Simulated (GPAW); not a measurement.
# S K-edge XANES of SiS2 (I-42d)

What does one-electron theory with a core hole give for the S K edge of SiS2 (I-42d)?

Program: GPAW 26.7.0. Level of theory: X-ray absorption from dipole matrix elements to empty bands, plane-wave PAW LDA. Results are calculated unless marked as measured.

### 1. The structure

Symmetry: I-42d, No. 122, tetragonal system. Conventional cell: a = 5.420 Å, b = 5.420 Å, c = 8.718 Å, α = 90.00°, β = 90.00°, γ = 90.00°. Nearest to S lie 2 Si at 2.13 Å. Nearest to Si lie 4 S at 2.13 Å. Farther neighbours and most contacts between anions are not listed.

As a file:

```cif
data_structure
_symmetry_space_group_name_H-M 'I-42d'
_symmetry_Int_Tables_number 122
_cell_length_a 5.4200
_cell_length_b 5.4200
_cell_length_c 8.7180
_cell_angle_alpha 90.000
_cell_angle_beta 90.000
_cell_angle_gamma 90.000
_cell_volume 256.10
loop_
_atom_site_label
_atom_site_type_symbol
_atom_site_symmetry_multiplicity
_atom_site_Wyckoff_symbol
_atom_site_fract_x
_atom_site_fract_y
_atom_site_fract_z
_atom_site_occupancy
S1 S 8 d 0.25000 0.72720 0.37500 1
Si1 Si 4 a 0.00000 0.50000 0.25000 1
```

### 2. The field without a hole

A plain self-consistent run shows whether there is a gap, which decides the set-up of the core-hole run.

File scf.py:

```python
import numpy as np
from ase import Atoms
from ase.parallel import parprint, paropen
from gpaw import GPAW, PW, FermiDirac, Mixer, MixerDif, setup_paths
from gpaw.test import gen
setup_paths.insert(0, '.')
gen('S', name='nch1s', xcname='LDA', corehole=(1, 0, 0), write_xml=True)
from gpaw.mpi import world
world.barrier()

atoms = Atoms('S4Si2',
    cell=[[-2.71, 2.71, 4.359],
     [2.71, -2.71, 4.359],
     [2.71, 2.71, -4.359]],
    scaled_positions=[[0.1022, 0.625, 0.9772],
     [0.875, 0.8978, 0.5228],
     [0.6478, 0.125, 0.0228],
     [0.375, 0.3522, 0.4772],
     [0.75, 0.25, 0.5],
     [0, 0, 0]],
    pbc=True)
atoms.calc = calc = GPAW(legacy_gpaw=True, mode=PW(430), xc='LDA', setups={0: 'nch1s'},
    kpts={'size': (5, 5, 5), 'gamma': True}, occupations=FermiDirac(0.05),
    charge=0, mixer=Mixer(0.1, 5, 50), maxiter=150,
    convergence={'density': 0.0001}, txt='scf.txt')
energy = atoms.get_potential_energy() + calc.get_reference_energy()
ef = calc.get_fermi_level()
out = dict(energy=energy, fermi=ef, forces=atoms.get_forces().tolist())
parprint(f'all-electron energy {energy:.4f} eV, Fermi level {ef:.4f} eV')
ev = np.array([[calc.get_eigenvalues(k, s) for k in range(len(calc.get_ibz_k_points()))] for s in range(calc.get_number_of_spins())])
out['homo'], out['lumo'], out['counts'] = ev[ev < ef].max(), ev[ev > ef].min(), sorted(set((ev < ef).sum((0, 2)).tolist()))
out['filled'] = (ev[:, 0] < ef).sum(1).tolist()
import json
with paropen('out.json', 'w') as f:
    json.dump(out, f)
```

Run with:

```console
$ OMP_NUM_THREADS=1 mpirun -n 4 gpaw python scf.py
```

Numbers of over 12 decimals in the logs are rounded to 6 here.

What it wrote:

```text
Input parameters:
  convergence: {density: 0.0001}
  kpts: {gamma: True,
         size: (5, 5, 5)}
  maxiter: 150
  mixer: {backend: pulay,
          beta: 0.1,
          method: separate,
          nmaxold: 5,
          weight: 50}
  mode: {ecut: 430.0,
         name: pw}
  occupations: {fixmagmom: False,
                name: fermi-dirac,
                width: 0.05}
  setups: {0: nch1s}

Initialize ...

[... PAW data sets ...]

Reference energy: -59015.762140  # eV

Spin-paired calculation

[... convergence settings ...]
Symmetries present (total): 1
  [... symmetry matrices ...]

125 k-points: 5 x 5 x 5 Monkhorst-Pack grid
63 k-points in the irreducible part of the Brillouin zone
       k-points in crystal coordinates                weights
   0:     0.00000000    0.00000000    0.00000000          1/125
   1:     0.00000000    0.00000000    0.20000000          2/125
   2:     0.00000000    0.00000000    0.40000000          2/125
   3:     0.00000000    0.20000000   -0.40000000          2/125
   4:     0.00000000    0.20000000   -0.20000000          2/125
   5:     0.00000000    0.20000000    0.00000000          2/125
   6:     0.00000000    0.20000000    0.20000000          2/125
   7:     0.00000000    0.20000000    0.40000000          2/125
   8:     0.00000000    0.40000000   -0.40000000          2/125
   9:     0.00000000    0.40000000   -0.20000000          2/125
          ...
  62:     0.40000000    0.40000000    0.40000000          2/125

Wave functions: Plane wave expansion
  Cutoff energy: 430.000 eV
  Number of coefficients (min, max): 2565, 2615
  Pulay-stress correction: 0.000000 eV/Ang^3 (de/decut=0.000000)
  Using FFTW library
  Wavefunction extrapolation:
    Improved wavefunction reuse through dual PAW basis

Occupation numbers: Fermi-Dirac:
  width: 0.0500  # eV

Eigensolver
   Davidson(niter=2)

Densities:
  Coarse grid: 28*28*28 grid
  Fine grid: 56*56*56 grid
  Total Charge: 0.000000

Density mixing:
  Method: separate
  Backend: pulay
  Linear mixing parameter: 0.1
  old densities: 5
  Width of damping distribution: 1.1
  Damping of long wavelength oscillations: 50

[... Hamiltonian set-up ...]
Number of atoms: 6
Number of atomic orbitals: 24
Number of bands in calculation: 24
Number of valence electrons: 32
Bands to converge: occupied

... initialized

Initializing position-dependent things.

Density initialized from atomic densities
Creating initial wave functions:
  24 bands from LCAO basis set

               S

        S
            Si

              S

          Si
                     S

Atomic positions and initial magnetic moments

Positions:
   0 S      4.065000    1.231424   -1.089750    ( 0.0000,  0.0000,  0.0000)
   1 S      1.478576    1.355000    5.448750    ( 0.0000,  0.0000,  0.0000)
   2 S     -1.355000    1.478576    3.269250    ( 0.0000,  0.0000,  0.0000)
   3 S      1.231424    1.355000    1.089750    ( 0.0000,  0.0000,  0.0000)
   4 Si     0.000000    2.710000    2.179500    ( 0.0000,  0.0000,  0.0000)
   5 Si     0.000000    0.000000    0.000000    ( 0.0000,  0.0000,  0.0000)

Unit cell:
           periodic     x           y           z      points  spacing
  1. axis:    yes   -2.710000    2.710000    4.359000    28     0.1644
  2. axis:    yes    2.710000   -2.710000    4.359000    28     0.1644
  3. axis:    yes    2.710000    2.710000   -4.359000    28     0.1369

  Lengths:   5.804230   5.804230   5.804230
  Angles:  124.333371 124.333371  82.645144

Effective grid spacing dv^(1/3) = 0.1800

iter:   1   -34.862941
iter:   2   -34.766259   -1.31  -0.95
iter:   3   -34.380399   -1.97  -1.01
iter:   4   -34.356965   -2.34  -1.30
iter:   5   -34.348944   -2.38  -1.57
iter:   6   -34.334499   -3.31  -1.98
iter:   7   -34.330341   -3.45  -2.20
iter:   8   -34.330412c  -4.48  -2.79
iter:   9   -34.330150c  -4.89  -2.83
iter:  10   -34.330121c  -5.95  -3.29
iter:  11   -34.330120c  -7.31  -3.98
iter:  12   -34.330120c  -7.65c -4.08c

Converged after 12 iterations.

Dipole moment: (0.048408, -0.048408, 0.000000) |e|*Ang

Energy contributions relative to reference atoms: (reference = -59015.762140)

Kinetic:        +39.009194
Potential:      -36.356030
External:        +0.000000
XC:             -37.043902
Entropy (-ST):   -0.000000
Local:           +0.060618
SIC:             +0.000000
--------------------------
Free energy:    -34.330120
Extrapolated:   -34.330120

Showing only first 2 kpts
 Kpt  Band  Eigenvalues  Occupancy
  0    14      2.71293    2.00000
  0    15      3.05021    2.00000
  0    16      5.95091    0.00000
  0    17      7.15826    0.00000

  1    14      2.60031    2.00000
  1    15      2.63878    2.00000
  1    16      6.43732    0.00000
  1    17      7.58704    0.00000

Fermi level: 4.25369

Gap: 2.851 eV
Transition (v -> c):
  (s=0, k=17, n=15, [0.20, -0.40, 0.40]) -> (s=0, k=0, n=16, [0.00, 0.00, 0.00])
Direct/indirect transitions are different
Direct gap: 2.901 eV
Transition at: (s=0, k=0, n=15, [0.00, 0.00, 0.00])

Forces in eV/Ang:
  0 S     0.00000    0.10315    0.00000
  1 S    -0.10315    0.00000   -0.00000
  2 S     0.00000   -0.10315   -0.00000
  3 S     0.10315    0.00000    0.00000
  4 Si   -0.00000   -0.00000   -0.00000
  5 Si   -0.00000   -0.00000   -0.00000
Scalar-relativistic atomic LDA calculation for S (Sulfur, Z=16)
Core hole in 1s state (1s occupation: 2.0)
450 radial gridpoints.
|------------------------------------------------|
|------------------------------------------------|
[... the atom generator's iteration count ...]

Energy contributions:
-------------------------
Kinetic:     +398.923399
XC:           -24.210329
Potential:   -772.509196
-------------------------
Total:       -397.796126

state      eigenvalue         ekin         rmax
-----------------------------------------------
1s^2.0 :   -88.078630   121.519046        0.063
2s^2.0 :    -7.745453    18.438857        0.389
2p^6.0 :    -5.751715    17.606302        0.325
3s^2.0 :    -0.634959     2.788351        1.406
3p^4.0 :    -0.261139     1.948270        1.598
-----------------------------------------------
(units: Bohr and Hartree)

Generating PAW setup
Kinetic energy of the core from tauc = 386.637961
Cutoffs:
rc(s)=1.840
rc(p)=1.850
rc(d)=1.700
rc(vbar)=1.720
rc(comp)=1.430
rc(nct)=1.850

Kinetic energy of the core states: 385.553617
Charge: 0.0
Core electrons: 10.0
Valence electrons: 6.0
Pseudo-core charge: 0.059824
Shape function alpha=4.890
Pseudo-electron charge 6.430847
state    eigenvalue         norm
--------------------------------
3s(2) :    -0.634959     1.191395
*s    :     0.365041
3p(4) :    -0.261139     0.997058
*p    :     0.738861
*d    :     0.000000
--------------------------------

Diagonalizing with gridspacing h=0.050

state   all-electron     PAW
-------------------------------
3s:      -0.634959    -0.635587
3p:      -0.261139    -0.261554
*d:                    0.043150
*f:                    0.074695
-------------------------------
all-electron energy -59050.0923 eV, Fermi level 4.2537 eV
```

Elapsed: 23 s, on 4 MPI ranks of Arm Neoverse V1, shared host; peak memory 0.21 GiB; 91 s of CPU time.

The mesh shows a gap of 2.85 eV, so the hole is first treated in a charged cell, without the excited electron.

### 3. Spectrum without a core hole, S atom 1

This cheap baseline ignores the attraction of the hole: it shows the absorber's empty states as they are in the ground state. The data set with a hole of occupation 0 only carries the core orbital.

The absorber has 2 Si at 2.13 Å (bent, 109°, site symmetry 2).

File xas.py:

```python
import numpy as np
from ase import Atoms
from ase.parallel import parprint, paropen
from gpaw import GPAW, PW, FermiDirac, Mixer, MixerDif, setup_paths
from gpaw.test import gen
setup_paths.insert(0, '.')
gen('S', name='nch1s', xcname='LDA', corehole=(1, 0, 0), write_xml=True)
from gpaw.mpi import world
world.barrier()

atoms = Atoms('S4Si2',
    cell=[[-2.71, 2.71, 4.359],
     [2.71, -2.71, 4.359],
     [2.71, 2.71, -4.359]],
    scaled_positions=[[0.1022, 0.625, 0.9772],
     [0.875, 0.8978, 0.5228],
     [0.6478, 0.125, 0.0228],
     [0.375, 0.3522, 0.4772],
     [0.75, 0.25, 0.5],
     [0, 0, 0]],
    pbc=True)
atoms.calc = calc = GPAW(legacy_gpaw=True, mode=PW(430), xc='LDA', setups={0: 'nch1s'},
    kpts={'size': (5, 5, 5), 'gamma': True}, occupations=FermiDirac(0.02),
    charge=0, mixer=Mixer(0.1, 5, 50), maxiter=150,
    convergence={'density': 0.0001}, txt='scf.txt')
energy = atoms.get_potential_energy() + calc.get_reference_energy()
ef = calc.get_fermi_level()
out = dict(energy=energy, fermi=ef, forces=atoms.get_forces().tolist())
parprint(f'all-electron energy {energy:.4f} eV, Fermi level {ef:.4f} eV')
ev = np.array([[calc.get_eigenvalues(k, s) for k in range(len(calc.get_ibz_k_points()))] for s in range(calc.get_number_of_spins())])
out['homo'], out['lumo'], out['counts'] = ev[ev < ef].max(), ev[ev > ef].min(), sorted(set((ev < ef).sum((0, 2)).tolist()))
out['filled'] = (ev[:, 0] < ef).sum(1).tolist()

from ase.units import Ha
from gpaw.xas import dipole_matrix_elements
nb = int(calc.get_number_of_electrons() / 2) + 79
top, nb = nb, nb + 8 + nb // 12
nscf = calc.fixed_density(kpts={'size': (4, 4, 4), 'gamma': True}, nbands=nb,
    convergence={'bands': top, 'eigenstates': 1e-5}, maxiter=60, txt='nscf.txt')
cell = atoms.cell.array
ops = [cell.T @ U.T @ np.linalg.inv(cell.T) for U in nscf.wfs.kd.symmetry.op_scc]
filled = [16]  # bands filled in the ground state, by spin
E = np.arange(-25, 34, 0.1)
fwhm = np.interp(E, [4, 25], [0.9, 3.5])
Y, X, zero, highest = 0, 0, 1e9, 1e9
for spin in range(nscf.get_number_of_spins()):
    wfs = nscf.wfs
    A = dipole_matrix_elements(wfs.setups[0])
    eps = np.zeros((wfs.kd.nibzkpts, nb))
    d = np.zeros((3, A.shape[1], wfs.kd.nibzkpts, nb), complex)
    for kpt in wfs.kpt_u:
        if kpt.s == spin and 0 in kpt.P_ani:
            eps[kpt.k] = kpt.eps_n * Ha
            d[:, :, kpt.k] = (kpt.weight * wfs.nspins / 2) ** 0.5 * np.inner(A, kpt.P_ani[0])
    world.sum(eps)
    world.sum(d)
    T = np.einsum('amkn,bmkn->abkn', d, d.conj()).real
    T = sum(np.einsum('ai,ijkn,bj->abkn', R, T, R) for R in ops) / len(ops)
    empty = np.ones_like(eps, bool) & (np.arange(nb) >= filled[spin])
    zero, highest = min(zero, eps[empty].min()), min(highest, eps[:, top - 1].min())
    lines = [(eps, T, empty)] if spin == 0 else lines + [(eps, T, empty)]
for eps, T, empty in lines:
    f = np.einsum('aakn->akn', T).reshape(3, -1)
    x = eps.ravel() - zero
    w = np.interp(x, E, fwhm) / 2.35482
    g = np.exp(-0.5 * ((E[:, None] - x) / w) ** 2) / (w * (2 * np.pi) ** 0.5)
    Y = Y + (f * empty.ravel()) @ g.T
    X = X + (f * ~empty.ravel()) @ g.T
out.update(E=E.round(2).tolist(), xas=Y.tolist(), xes=X.tolist(), zero=zero, valid=highest - zero, nk=len(eps), nb=nb)
for i in range(0, len(E), 10):
    parprint(f'{E[i]:7.2f}', *(f'{v:10.3e}' for v in Y[:, i]))
import json
with paropen('out.json', 'w') as f:
    json.dump(out, f)
```

Run with:

```console
$ OMP_NUM_THREADS=1 mpirun -n 4 gpaw python xas.py
```

What it wrote:

```text
Input parameters:
  convergence: {density: 0.0001}
  kpts: {gamma: True,
         size: (5, 5, 5)}
  maxiter: 150
  mixer: {backend: pulay,
          beta: 0.1,
          method: separate,
          nmaxold: 5,
          weight: 50}
  mode: {ecut: 430.0,
         name: pw}
  occupations: {fixmagmom: False,
                name: fermi-dirac,
                width: 0.02}
  setups: {0: nch1s}

Initialize ...

[...]
*p    :     0.738861
*d    :     0.000000
--------------------------------

Diagonalizing with gridspacing h=0.050

state   all-electron     PAW
-------------------------------
3s:      -0.634959    -0.635587
3p:      -0.261139    -0.261554
*d:                    0.043150
*f:                    0.074695
-------------------------------
all-electron energy -59050.0923 eV, Fermi level 4.2537 eV
[...]
32.00  2.316e-06  2.557e-06  2.527e-06
  33.00  2.280e-06  2.530e-06  2.705e-06
[key lines of the parts left out:]
Converged after 12 iterations.
Dipole moment: (0.048408, -0.048408, 0.000000) |e|*Ang
Free energy:    -34.330120
Fermi level: 4.25369
```

The job ended after 78 s (4 MPI ranks; peak memory 0.32 GiB).

The S K spectrum, S atom 1, no core hole (energy from the lowest empty level; intensity scaled to a mean of 1 over the first 20 eV; polarised curves are means over the symmetry-equivalent atoms):

| E (eV) | isotropic | ε ⊥ c | ε ∥ c |
| --- | --- | --- | --- |
| -2.0 | 0.00 | 0.00 | 0.00 |
| -1.0 | 0.00 | 0.00 | 0.00 |
| 0.0 | 0.13 | 0.14 | 0.11 |
| 1.0 | 1.61 | 1.75 | 1.33 |
| 2.0 | 1.50 | 1.63 | 1.24 |
| 3.0 | 1.08 | 1.11 | 1.01 |
| 4.0 | 1.01 | 0.95 | 1.13 |
| 5.0 | 1.05 | 1.04 | 1.08 |
| 6.0 | 1.06 | 1.08 | 1.04 |
| 7.0 | 1.21 | 1.32 | 1.00 |
| 8.0 | 1.13 | 1.18 | 1.04 |
| 9.0 | 0.88 | 0.79 | 1.08 |
| 10.0 | 0.81 | 0.71 | 1.01 |
| 11.0 | 0.84 | 0.83 | 0.86 |
| 12.0 | 0.85 | 0.91 | 0.74 |
| 13.0 | 0.88 | 0.94 | 0.76 |
| 14.0 | 0.86 | 0.87 | 0.85 |
| 15.0 | 0.86 | 0.83 | 0.92 |
| 16.0 | 0.90 | 0.87 | 0.98 |
| 17.0 | 0.95 | 0.93 | 0.99 |
| 18.0 | 0.96 | 0.97 | 0.93 |
| 19.0 | 0.94 | 0.97 | 0.87 |
| 20.0 | 0.90 | 0.95 | 0.82 |
| 21.0 | 0.88 | 0.90 | 0.83 |
| 22.0 | 0.84 | 0.85 | 0.83 |
| 23.0 | 0.80 | 0.80 | 0.80 |
| 24.0 | 0.76 | 0.77 | 0.76 |
| 25.0 | 0.75 | 0.76 | 0.73 |
| 26.0 | 0.75 | 0.78 | 0.69 |
| 27.0 | 0.75 | 0.79 | 0.67 |
| 28.0 | 0.73 | 0.77 | 0.67 |
| 29.0 | 0.71 | 0.74 | 0.67 |
| 30.0 | 0.70 | 0.71 | 0.68 |

Main maxima below 24 eV (height): 1.5 eV (1.84), 5.4 eV (1.11), 7.3 eV (1.24) and 17.8 eV (0.96). A K edge sees empty p states on the absorber.

The same matrix elements for filled bands give the S K emission of S atom 1 (ground-state approximation; energy from the lowest empty level, largest value 1):

| E (eV) | emission |
| --- | --- |
| -24.00 | 0.00 |
| -23.25 | 0.00 |
| -22.50 | 0.00 |
| -21.75 | 0.00 |
| -21.00 | 0.00 |
| -20.25 | 0.00 |
| -19.50 | 0.00 |
| -18.75 | 0.00 |
| -18.00 | 0.00 |
| -17.25 | 0.00 |
| -16.50 | 0.01 |
| -15.75 | 0.01 |
| -15.00 | 0.01 |
| -14.25 | 0.01 |
| -13.50 | 0.00 |
| -12.75 | 0.00 |
| -12.00 | 0.00 |
| -11.25 | 0.02 |
| -10.50 | 0.09 |
| -9.75 | 0.09 |
| -9.00 | 0.11 |
| -8.25 | 0.11 |
| -7.50 | 0.30 |
| -6.75 | 0.35 |
| -6.00 | 0.41 |
| -5.25 | 0.58 |
| -4.50 | 0.65 |
| -3.75 | 0.85 |
| -3.00 | 0.83 |
| -2.25 | 0.08 |
| -1.50 | 0.00 |
| -0.75 | 0.00 |
| 0.00 | 0.00 |
| 0.75 | 0.00 |
| 1.50 | 0.00 |
| 2.25 | 0.00 |
| 3.00 | 0.00 |

Emission maxima: -7.0 eV (0.39) and -3.4 eV (1.00).

### 4. Supercell without a hole, the energy reference

The photon energy needs a difference of total energies, so the cell and mesh of the coming hole run are first run without a hole.

Changes to scf.py since step 2:

```diff
@@ -10,15 +10,33 @@
 
-atoms = Atoms('S4Si2',
-    cell=[[-2.71, 2.71, 4.359],
-     [2.71, -2.71, 4.359],
-     [2.71, 2.71, -4.359]],
-    scaled_positions=[[0.1022, 0.625, 0.9772],
-     [0.875, 0.8978, 0.5228],
-     [0.6478, 0.125, 0.0228],
-     [0.375, 0.3522, 0.4772],
-     [0.75, 0.25, 0.5],
-     [0, 0, 0]],
+atoms = Atoms('S16Si8',
+    cell=[[5.42, -5.42, 0],
+     [5.42, 5.42, 0],
+     [0, 0, 8.718]],
+    scaled_positions=[[0.2614, 0.4886, 0.875],
+     [0.7614, 0.4886, 0.375],
+     [0.7614, 0.9886, 0.875],
+     [0.2614, 0.9886, 0.375],
+     [0.0114, 0.2614, 0.625],
+     [0.5114, 0.2614, 0.125],
+     [0.5114, 0.7614, 0.625],
+     [0.0114, 0.7614, 0.125],
+     [0.7386, 0.0114, 0.375],
+     [0.2386, 0.0114, 0.875],
+     [0.2386, 0.5114, 0.375],
+     [0.7386, 0.5114, 0.875],
+     [0.9886, 0.2386, 0.125],
+     [0.4886, 0.2386, 0.625],
+     [0.4886, 0.7386, 0.125],
+     [0.9886, 0.7386, 0.625],
+     [0.75, 0.25, 0.25],
+     [0.25, 0.25, 0.75],
+     [0.25, 0.75, 0.25],
+     [0.75, 0.75, 0.75],
+     [0, 0, 0],
+     [0.5, 0, 0.5],
+     [0.5, 0.5, 0],
+     [0, 0.5, 0.5]],
     pbc=True)
 atoms.calc = calc = GPAW(legacy_gpaw=True, mode=PW(430), xc='LDA', setups={0: 'nch1s'},
-    kpts={'size': (5, 5, 5), 'gamma': True}, occupations=FermiDirac(0.05),
+    kpts={'size': (2, 2, 2), 'gamma': True}, occupations=FermiDirac(0.02),
     charge=0, mixer=Mixer(0.1, 5, 50), maxiter=150,
```

Run with:

```console
$ OMP_NUM_THREADS=1 mpirun -n 4 gpaw python scf.py
```

What it wrote:

```text
Input parameters:
  convergence: {density: 0.0001}
  kpts: {gamma: True,
         size: (2, 2, 2)}
  maxiter: 150
  mixer: {backend: pulay,
          beta: 0.1,
          method: separate,
          nmaxold: 5,
          weight: 50}
  mode: {ecut: 430.0,
         name: pw}
  occupations: {fixmagmom: False,
                name: fermi-dirac,
                width: 0.02}
  setups: {0: nch1s}

Initialize ...

[...]
3s(2) :    -0.634959     1.191395
*s    :     0.365041
3p(4) :    -0.261139     0.997058
*p    :     0.738861
*d    :     0.000000
--------------------------------

Diagonalizing with gridspacing h=0.050

state   all-electron     PAW
-------------------------------
3s:      -0.634959    -0.635587
3p:      -0.261139    -0.261554
*d:                    0.043150
*f:                    0.074695
-------------------------------
all-electron energy -236200.3373 eV, Fermi level 4.2322 eV
[key lines of the parts left out:]
Converged after 14 iterations.
Dipole moment: (-0.000027, -0.000005, 0.000112) |e|*Ang
Free energy:   -137.288730
Fermi level: 4.23216
```

Run time: 58 s. Hardware: 4 MPI ranks; peak memory 0.41 GiB; 3.8 min of CPU time.

Reference energy: -236200.337 eV with the cores included.

(Part 1 of 3 ends here.)

[Banner, clock and machine lines of the logs are left out without a mark of their own.]

[Logs are printed without paths, hosts, clocks, repeated set-up lines and the standing remarks that a program may print on its own settings, such as how far it seeks lower states.]

[Hosts, paths, dates, database ids (printed as entryN), source tags and the programs' standing remarks are cut or masked in the printed files.]

[Lists of maxima count a maximum above −3 eV only where it reaches 4 % of the highest in the window and stands out from its surroundings by 2 % of it (1.5 % where it reaches 55 %); shoulders and weaker maxima are passed over, and of the rest the first, up to two pre-edge ones and the few strongest are named.]
